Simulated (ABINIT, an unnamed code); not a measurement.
## Quasiparticle gap of KIO3 (R3) in ABINIT

Wanted: ground state, empty states, screening and self-energy for KIO3 (R3).

Method: PBEsol and many-body steps on it, plane waves, in ABINIT 10.8.3.

## 1. Set-up

The structure is trigonal, space group R3 (No. 146). Conventional cell: a = 6.310 Å, b = 6.310 Å, c = 8.037 Å, α = 90.00°, β = 90.00°, γ = 120.00°. Nearest to K lie 12 O at 2.99 to 3.54 Å. Nearest to I lie 3 O at 1.84 Å. Nearest to O lie 2 I at 1.84 to 2.72 Å and 4 K at 2.99 to 3.54 Å. Farther neighbours and most contacts between anions are not listed.

The cell and positions are those that the Materials Project relaxed with its own functionals (PBE, PBE+U or r2SCAN), kept fixed. Spin-orbit coupling is left out unless a step names it.

## 2. Ground state

This step: ABINIT 10.8.3; DFT, PBEsol, plane waves, norm-conserving pseudopotentials.

The ground-state density comes first.

Contents of run.abi:

```
acell 3*1.0 Angstrom
rprim 
  3.155098949409 1.821597227778 2.678999402088
  -3.155098949409 1.821597227778 2.678999402088
  0.000000000000 -3.643194455506 2.678999402123
ntypat 3
znucl 19 53 8
natom 5
typat 1 2 3 3 3
xred 
  0.505789000000 0.505789000000 0.505789000000
  0.004742000000 0.004742000000 0.004742000000
  0.599984000000 0.035378000000 0.057337000000
  0.035378000000 0.057337000000 0.599984000000
  0.057337000000 0.599984000000 0.035378000000
pp_dirpath "pseudos"
pseudos "K.upf, I.upf, O.upf"
ecut 36
ngkpt 4 4 4
nshiftk 1
shiftk 0 0 0
kptopt 1
chksymbreak 0
nband 23
occopt 1
tolvrs 1e-10
nstep 60
prtwf 0
optforces 0
optstress 0
indata_prefix "in"
outdata_prefix "out"
tmpdata_prefix "tmp"
```

Launch:

```
> OMP_NUM_THREADS=1 mpirun -n 4 abinit run.abi > log
```

Numbers of over 12 decimals in the logs are rounded to 6 here.

Log:

```text
.Version 10.8.3 of ABINIT. v10.8.2 released Aug 2026.

 Symmetries : space group R3 (#146); Bravais hR (rhombohedral)
================================================================================
 Values of the parameters that define the memory need of the present run
     intxc =       0    ionmov =       0      iscf =       7    lmnmax =       6
     lnmax =       6     mgfft =      48  mpssoang =       3    mqgrid =    3001
     natom =       5  nloc_mem =       1    nspden =       1   nspinor =       1
    nsppol =       1      nsym =       3    n1xccc =    2501    ntypat =       3
    occopt =       1   xclevel =       2
-    mband =          23        mffmem =           1         mkmem =           4
       mpw =        6464          nfft =      110592          nkpt =          14
================================================================================
  Rough estimation (10% accuracy) of disk space for files :
================================================================================

--------------------------------------------------------------------------------
------------- Echo of variables that govern the present computation ------------
--------------------------------------------------------------------------------
 -outvars: echo values of preprocessed input variables --------
            acell      1.8897261259E+00  1.8897261259E+00  1.8897261259E+00 Bohr

      chksymbreak           0
             ecut      3.60000000E+01 Hartree
-          fftalg         312

              ixc     -116133
              kpt      0.00000000E+00  0.00000000E+00  0.00000000E+00
                       2.50000000E-01  0.00000000E+00  0.00000000E+00
                       5.00000000E-01  0.00000000E+00  0.00000000E+00
                       2.50000000E-01  2.50000000E-01  0.00000000E+00
                       5.00000000E-01  2.50000000E-01  0.00000000E+00
                      -2.50000000E-01  2.50000000E-01  0.00000000E+00
                       2.50000000E-01  5.00000000E-01  0.00000000E+00
                       5.00000000E-01  5.00000000E-01  0.00000000E+00
                       2.50000000E-01  2.50000000E-01  2.50000000E-01
                       5.00000000E-01  2.50000000E-01  2.50000000E-01
                      -2.50000000E-01  2.50000000E-01  2.50000000E-01
[...]
kptrlatt        4    0    0      0    4    0      0    0    4
          kptrlen      3.41825527E+01
P           mkmem           4
            natom           5
            nband          23
            ngfft          48      48      48
             nkpt          14
            nstep          60
             nsym           3
           ntypat           3
              occ      2.000000  2.000000  2.000000  2.000000  2.000000  2.000000
                       2.000000  2.000000  2.000000  2.000000  2.000000  2.000000
                       2.000000  2.000000  2.000000  2.000000  2.000000  0.000000
                       0.000000  0.000000  0.000000  0.000000  0.000000
        optforces           0
        optstress           0
            prtwf           0
            rprim      3.1550989494E+00  1.8215972278E+00  2.6789994021E+00
[...]
spgroup         146

           tolvrs      1.00000000E-10

             xred      5.0578900000E-01  5.0578900000E-01  5.0578900000E-01
[...]
znucl       19.00000   53.00000    8.00000

================================================================================

 chkinp: Checking input parameters for consistency.

================================================================================
== DATASET  1 ==================================================================
-   mpi_nproc: 4, omp_nthreads: 1 (-1 if OMP is not activated)

--- !DatasetInfo
iteration_state: {dtset: 1, }
dimensions: {natom: 5, nkpt: 14, mband: 23, nsppol: 1, nspinor: 1, nspden: 1, mpw: 6464, }
cutoff_energies: {ecut:  36.0, pawecutdg:  -1.0, }
electrons: {nelect:   3.40000000E+01, charge:   0.00000000E+00, occopt:   1.00000000E+00, tsmear:   1.00000000E-02, }

 Real(R)+Recip(G) space primitive vectors, cartesian coordinates (Bohr,Bohr^-1):
 R(1)=  5.9622729  3.4423199  5.0625752  G(1)=  0.0838606  0.0484170  0.0658426
 R(2)= -5.9622729  3.4423199  5.0625752  G(2)= -0.0838606  0.0484170  0.0658426
 R(3)=  0.0000000 -6.8846397  5.0625752  G(3)=  0.0000000 -0.0968339  0.0658426
 Unit cell volume ucvol=  6.2342729E+02 bohr^3
 Angles (23,13,12)=  8.84851769E+01  8.84851769E+01  8.84851769E+01 degrees

 getcut: wavevector=  0.0000  0.0000  0.0000  ngfft=  48  48  48
         ecut(hartree)=     36.000   => boxcut(ratio)=   2.08007

--- Pseudopotential description ------------------------------------------------
- K Generated using ONCVPSP code by D. R. Hamann
- 19.00000   9.00000  180301                  znucl, zion, pspdat
12 -116133 2 -1 2250                          pspcod,pspxc,lmax,lloc,mmax
     nproj     2     2     2
  pspatm : epsatm=    8.32504554
         --- l  ekb(1:nproj) -->
[...]
pspatm: atomic psp has been read  and splines computed

- I Generated using ONCVPSP code by D. R. Hamann
- 53.00000   7.00000  180301                  znucl, zion, pspdat
12 -116133 2 -1 1182                          pspcod,pspxc,lmax,lloc,mmax
     nproj     2     2     2
  pspatm : epsatm=   18.14238455
         --- l  ekb(1:nproj) -->
[...]
pspatm: atomic psp has been read  and splines computed

- O Generated using ONCVPSP code by D. R. Hamann
-  8.00000   6.00000  180301                  znucl, zion, pspdat
12 -116133 2 -1 936                           pspcod,pspxc,lmax,lloc,mmax
     nproj     2     2     1
  pspatm : epsatm=    6.22910120
         --- l  ekb(1:nproj) -->
[...]
2   -1.335834
 pspatm: atomic psp has been read  and splines computed

   1.53526095E+03                                ecore*ucvol(ha*bohr**3)
--------------------------------------------------------------------------------

_setup2: Arith. and geom. avg. npw (full set) are    6431.734    6431.718

================================================================================

--- !BeginCycle
iteration_state: {dtset: 1, }
solver: {iscf: 7, nstep: 60, nline: 4, wfoptalg: 0, }
tolerances: {tolvrs: 1.00E-10, }

     iter   Etot(hartree)      deltaE(h)  residm     vres2
 ETOT  1  -91.760865643986    -9.176E+01 1.068E-01 1.610E+03
 ETOT  2  -91.594489634455     1.664E-01 1.121E-02 1.933E+03
 ETOT  3  -92.307006322675    -7.125E-01 1.682E-02 4.042E+01
 ETOT  4  -92.320970714200    -1.396E-02 3.641E-03 4.847E-01
 ETOT  5  -92.321016891808    -4.618E-05 1.785E-03 3.309E-02
 ETOT  6  -92.321019015016    -2.123E-06 1.770E-03 8.950E-03
 ETOT  7  -92.321020173390    -1.158E-06 1.126E-03 5.053E-04
 ETOT  8  -92.321020234082    -6.069E-08 9.731E-04 2.190E-05
 ETOT  9  -92.321020235282    -1.199E-09 5.153E-04 1.141E-06
 ETOT 10  -92.321020235439    -1.574E-10 4.177E-04 8.158E-08
 ETOT 11  -92.321020235442    -2.899E-12 1.991E-04 4.204E-09
 ETOT 12  -92.321020235442    -3.837E-13 2.468E-04 2.747E-10
 ETOT 13  -92.321020235441     1.052E-12 1.331E-04 2.035E-11

 At SCF step   13       vres2   =  2.03E-11 < tolvrs=  1.00E-10 =>converged.

--- !ResultsGS
iteration_state: {dtset: 1, }
comment   : Summary of ground state results
lattice_vectors:
- [  5.9622729,   3.4423199,   5.0625752, ]
- [ -5.9622729,   3.4423199,   5.0625752, ]
- [  0.0000000,  -6.8846397,   5.0625752, ]
lattice_lengths: [   8.54564,    8.54564,    8.54564, ]
lattice_angles: [ 88.485,  88.485,  88.485, ] # degrees, (23, 13, 12)
lattice_volume:   6.2342729E+02
convergence: {deltae:  1.052E-12, res2:  2.035E-11, residm:  1.331E-04, diffor:  0.000E+00, }
etotal    :  -9.23210202E+01
entropy   :   0.00000000E+00
fermie    :   7.03256829E-02
cartesian_stress_tensor: null
pressure_GPa: null
xred      :
- [  5.0579E-01,   5.0579E-01,   5.0579E-01,  K]
- [  4.7420E-03,   4.7420E-03,   4.7420E-03,  I]
- [  5.9998E-01,   3.5378E-02,   5.7337E-02,  O]
- [  3.5378E-02,   5.7337E-02,   5.9998E-01,  O]
- [  5.7337E-02,   5.9998E-01,   3.5378E-02,  O]
cartesian_forces: null
force_length_stats: {min: null, max: null, mean: null, }

 Integrated electronic density in atomic spheres:
 ------------------------------------------------
 Atom  Sphere_radius  Integrated_density
[...]
================================================================================

 ----iterations are completed or convergence reached----

 Mean square residual over all n,k,spin=   98.849E-08; max=  13.309E-05
 reduced coordinates (array xred) for    5 atoms
       0.505789000000      0.505789000000      0.505789000000
       0.004742000000      0.004742000000      0.004742000000
       0.599984000000      0.035378000000      0.057337000000
       0.035378000000      0.057337000000      0.599984000000
       0.057337000000      0.599984000000      0.035378000000
 rms dE/dt=  0.0000E+00; max dE/dt=  0.0000E+00; dE/dt below (all hartree)
    1       0.000000000000      0.000000000000      0.000000000000
    2       0.000000000000      0.000000000000      0.000000000000
    3       0.000000000000      0.000000000000      0.000000000000
    4       0.000000000000      0.000000000000      0.000000000000
    5       0.000000000000      0.000000000000      0.000000000000

 cartesian coordinates (angstrom) at end:
    1      0.000000     2.529e-11     4.065025
    2     -0.000000     2.4e-13     0.038111
    3      1.781388     0.948484     1.855740
    4     -0.069283    -2.016969     1.855740
    5     -1.712105     1.068485     1.855740
 length scales=  1.889726125908  1.889726125908  1.889726125908 bohr
              =  1.000000000000  1.000000000000  1.000000000000 angstroms
 prteigrs : about to open file out_EIG
 Fermi (or HOMO) energy (hartree) =   0.07033   Average Vxc (hartree)=  -0.33484
 Eigenvalues (hartree) for nkpt=  14  k points:
 kpt#   1, nband= 23, wtk=  0.01563, kpt=  0.0000  0.0000  0.0000 (reduced coord)
  -0.95836   -0.66457   -0.55324   -0.55324   -0.35395   -0.35329   -0.35329   -0.28117
  -0.15651   -0.15651   -0.14885    0.01236    0.01236    0.02216    0.02252    0.02252
   0.03197    0.25146    0.30771    0.30771    0.32727    0.34716    0.34716
 prteigrs : prtvol=0 or 1, do not print more k-points.

--- !EnergyTerms
iteration_state     : {dtset: 1, }
comment             : Components of total free energy in Hartree
kinetic             :  4.61900577187511E+01
hartree             :  2.34748995036791E+01
xc                  : -2.26186048866772E+01
Ewald energy        : -6.29363404063826E+01
psp_core            :  2.46261427473818E+00
local_psp           : -7.75928578422372E+01
non_local_psp       : -1.30078859731260E+00
total_energy        : -9.23210202354412E+01
total_energy_eV     : -2.51218294024962E+03
band_energy         : -8.71729451903825E+00

== END DATASET(S) ==============================================================
================================================================================

 -outvars: echo values of variables after computation  --------
           etotal     -9.2321020235E+01
            nband          23
             nkpt          14
          spgroup         146
 [... the other variables as echoed above ...]

 Calculation completed.
```

Wall time 24 s (4 MPI ranks of Arm Neoverse V2, shared host); peak memory 0.36 GiB.

This step gave:

- total energy: -2512.1829 eV
- gap: 2.457 eV
- k of the valence top: 0.5, 0.5, 0.5
- k of the conduction bottom: 0.5, 0.5, 0.5
- least direct gap: 2.457 eV

The gap is direct, at (0.500, 0.500, 0.500).

(Part 1 of 3 ends here.)

[Paths, hosts, dates, memory and timing lines, banners, echoed tables and standing remarks are left out of the program output.]

[Logs are printed without paths, hosts, clocks, repeated set-up lines and the standing remarks that a program may print on its own settings, such as how far it seeks lower states.]

[Runs of the session that timed out or met a known fault of the program may be left out.]

[Hosts, paths, dates, database ids (printed as entryN), source tags and the programs' standing remarks are cut or masked in the printed files.]

[G0W0 gaps are taken among the corrected bands and points alone; a level outside them can change the order at an edge.]

[Where the unnamed code stands beside ABINIT at settings called matched, ABINIT's density can come from a denser mesh and the files from another edition; pairs whose starting gaps differed by over 0.03 eV were left out, so agreement reads better than it is.]
